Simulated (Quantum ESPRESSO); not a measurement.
## V (Im-3m): pw.x, ph.x and EPW

The plan: phonons and Wannier functions of V (Im-3m), and, if the interpolated phonons are stable, its coupling and resistivity.

Method: DFT LDA, scalar-relativistic, plane waves, PseudoDojo 0.4.1 norm-conserving pseudopotentials, in Quantum ESPRESSO 7.5.

### Step 1. The starting structure

It takes space group Im-3m (No. 229, cubic). Conventional cell: a = 3.029 Å, b = 3.029 Å, c = 3.029 Å, α = 90.00°, β = 90.00°, γ = 90.00°. Nearest to V lie 8 V at 2.62 Å.

### Step 2. Relaxation

The cell is relaxed under the functional used for all that follows.

relax.in reads:

```
&CONTROL
  calculation   = 'vc-relax'
  prefix        = 'x'
  outdir        = './tmp'
  pseudo_dir    = './pseudo'
  tprnfor       = .true.
  tstress       = .true.
  etot_conv_thr = 1.0d-06
  forc_conv_thr = 1.0d-04
/
&SYSTEM
  ibrav       = 0
  nat         = 1
  ntyp        = 1
  ecutwfc     = 84.0
  occupations = 'smearing'
  smearing    = 'mv'
  degauss     = 0.02
/
&ELECTRONS
  conv_thr = 1.0d-10
/
&IONS
/
&CELL
  press_conv_thr = 0.1
/
ATOMIC_SPECIES
 V      50.9415  V.upf
CELL_PARAMETERS angstrom
    -1.514350000    1.514350000    1.514350000
     1.514350000   -1.514350000    1.514350000
     1.514350000    1.514350000   -1.514350000
ATOMIC_POSITIONS crystal
 V      0.000000000   0.000000000   0.000000000
K_POINTS automatic
 12 12 12 0 0 0
```

Run with:

```console
$ OMP_NUM_THREADS=1 mpirun -n 4 pw.x -nk 4 -in relax.in > relax.out
```

What it wrote:

```text
Program PWSCF v.7.5

     This program is part of the open-source Quantum ESPRESSO suite
     for quantum simulation of materials; please cite
         "P. Giannozzi et al., J. Phys.:Condens. Matter 21 395502 (2009);
         "P. Giannozzi et al., J. Phys.:Condens. Matter 29 465901 (2017);
         "P. Giannozzi et al., J. Chem. Phys. 152 154105 (2020);
     in publications or presentations arising from this work. More details at

     Message from routine setup:
     using ibrav=0 with symmetry is DISCOURAGED, use correct ibrav instead

     G-vector sticks info
     --------------------
     sticks:   dense  smooth     PW     G-vecs:    dense   smooth      PW
     Sum         623     623    221                 9861     9861    2123

     Using Slab Decomposition

     bravais-lattice index     =            0
     lattice parameter (alat)  =       4.9566  a.u.
     unit-cell volume          =      93.7423 (a.u.)^3
     number of atoms/cell      =            1
     number of atomic types    =            1
     number of electrons       =        13.00
     number of Kohn-Sham states=           11
     kinetic-energy cutoff     =      84.0000  Ry
     charge density cutoff     =     336.0000  Ry
     scf convergence threshold =      1.0E-10
     mixing beta               =       0.7000
     number of iterations used =            8  plain     mixing
     energy convergence thresh.=      1.0E-06
     force convergence thresh. =      1.0E-04
     press convergence thresh. =      1.0E-01
     Exchange-correlation= SLA  PW   NOGX NOGC
                           (   1   4   0   0   0   0   0)
     nstep                     =           50

     celldm(1)=   4.956621  celldm(2)=   0.000000  celldm(3)=   0.000000
     celldm(4)=   0.000000  celldm(5)=   0.000000  celldm(6)=   0.000000

     crystal axes: (cart. coord. in units of alat)
               a(1) = (  -0.577350   0.577350   0.577350 )
               a(2) = (   0.577350  -0.577350   0.577350 )
               a(3) = (   0.577350   0.577350  -0.577350 )
[...]
number of Kohn-Sham states=           11
     number of k points=    72  Marzari-Vanderbilt smearing, width (Ry)=  0.0200
     estimated scf accuracy    <       0.06232727 Ry
     estimated scf accuracy    <       0.04762407 Ry
     estimated scf accuracy    <       0.00005891 Ry
     estimated scf accuracy    <       0.00002379 Ry
     estimated scf accuracy    <       0.00001148 Ry
     estimated scf accuracy    <       0.00000055 Ry
     estimated scf accuracy    <          4.5E-09 Ry
     estimated scf accuracy    <          3.9E-09 Ry
     estimated scf accuracy    <          4.9E-10 Ry
     estimated scf accuracy    <       0.00001272 Ry
     estimated scf accuracy    <       0.00000036 Ry
     estimated scf accuracy    <          1.4E-09 Ry
     estimated scf accuracy    <       0.00000001 Ry
     estimated scf accuracy    <          8.4E-10 Ry
     the Fermi energy is    17.8307 ev
!    total energy              =    -147.52341869 Ry
     estimated scf accuracy    <          2.4E-13 Ry
     convergence has been achieved in  10 iterations
          total   stress  (Ry/bohr**3)                   (kbar)     P=       -0.11
   JOB DONE.
```

Run time: 15 s. Hardware: 4 MPI ranks of Arm Neoverse V2, shared host; 59 s of CPU time.

This run has no spin polarisation, although V can carry a moment.

This step gave:

```yaml
free_energy: -2007.1584 eV
pressure: -0.01100 GPa
volume_per_atom: 12.51 Å³/atom
```

The volume ends at 12.51 Å³ an atom, -9.9 % from the start.

### Step 3. Ground state

Linear response needs a tightly converged ground state.

scf.in reads:

```
&CONTROL
  calculation = 'scf'
  prefix      = 'x'
  outdir      = './tmp'
  pseudo_dir  = './pseudo'
  tprnfor     = .true.
  tstress     = .true.
/
&SYSTEM
  ibrav       = 0
  nat         = 1
  ntyp        = 1
  ecutwfc     = 84.0
  occupations = 'smearing'
  smearing    = 'mv'
  degauss     = 0.02
/
&ELECTRONS
  conv_thr = 1.0d-12
/
ATOMIC_SPECIES
 V      50.9415  V.upf
CELL_PARAMETERS angstrom
    -1.462494400    1.462494400    1.462494400
     1.462494400   -1.462494400    1.462494400
     1.462494400    1.462494400   -1.462494400
ATOMIC_POSITIONS crystal
 V      0.000000000   0.000000000   0.000000000
K_POINTS automatic
 12 12 12 0 0 0
```

Run with:

```console
$ OMP_NUM_THREADS=1 mpirun -n 4 pw.x -nk 4 -in scf.in > scf.out
```

What it wrote:

```text
[banner, memory and clock lines left out]
[...]
number of Kohn-Sham states=           11
     number of k points=    72  Marzari-Vanderbilt smearing, width (Ry)=  0.0200
     estimated scf accuracy    <       0.05360826 Ry
     estimated scf accuracy    <       0.02948217 Ry
     estimated scf accuracy    <       0.00005413 Ry
     estimated scf accuracy    <       0.00001760 Ry
     estimated scf accuracy    <       0.00000853 Ry
     estimated scf accuracy    <       0.00000032 Ry
     estimated scf accuracy    <          1.1E-09 Ry
     estimated scf accuracy    <          3.4E-09 Ry
     estimated scf accuracy    <          3.1E-10 Ry
     estimated scf accuracy    <          6.4E-12 Ry
     estimated scf accuracy    <          2.6E-12 Ry
     the Fermi energy is    17.8307 ev
!    total energy              =    -147.52341869 Ry
     estimated scf accuracy    <          1.8E-13 Ry
     convergence has been achieved in  12 iterations
          total   stress  (Ry/bohr**3)                   (kbar)     P=       -0.10
```

It took 4.1 s on 4 MPI ranks; 16 s of CPU time.

Numbers from this step:

| Quantity | Value |
| --- | --- |
| Fermi energy | 17.83 eV |
| pressure | -0.01 GPa |

The Fermi level lies at 17.83 eV and the pressure is -0.01 GPa.

[end of part 1 of 3]

[The logs of pw.x and epw.x are selected lines.]

[Logs are printed without paths, hosts, clocks, repeated set-up lines and the standing remarks that a program may print on its own settings, such as how far it seeks lower states.]

[Hosts, paths, dates, database ids (printed as entryN), source tags and the programs' standing remarks are cut or masked in the printed files.]
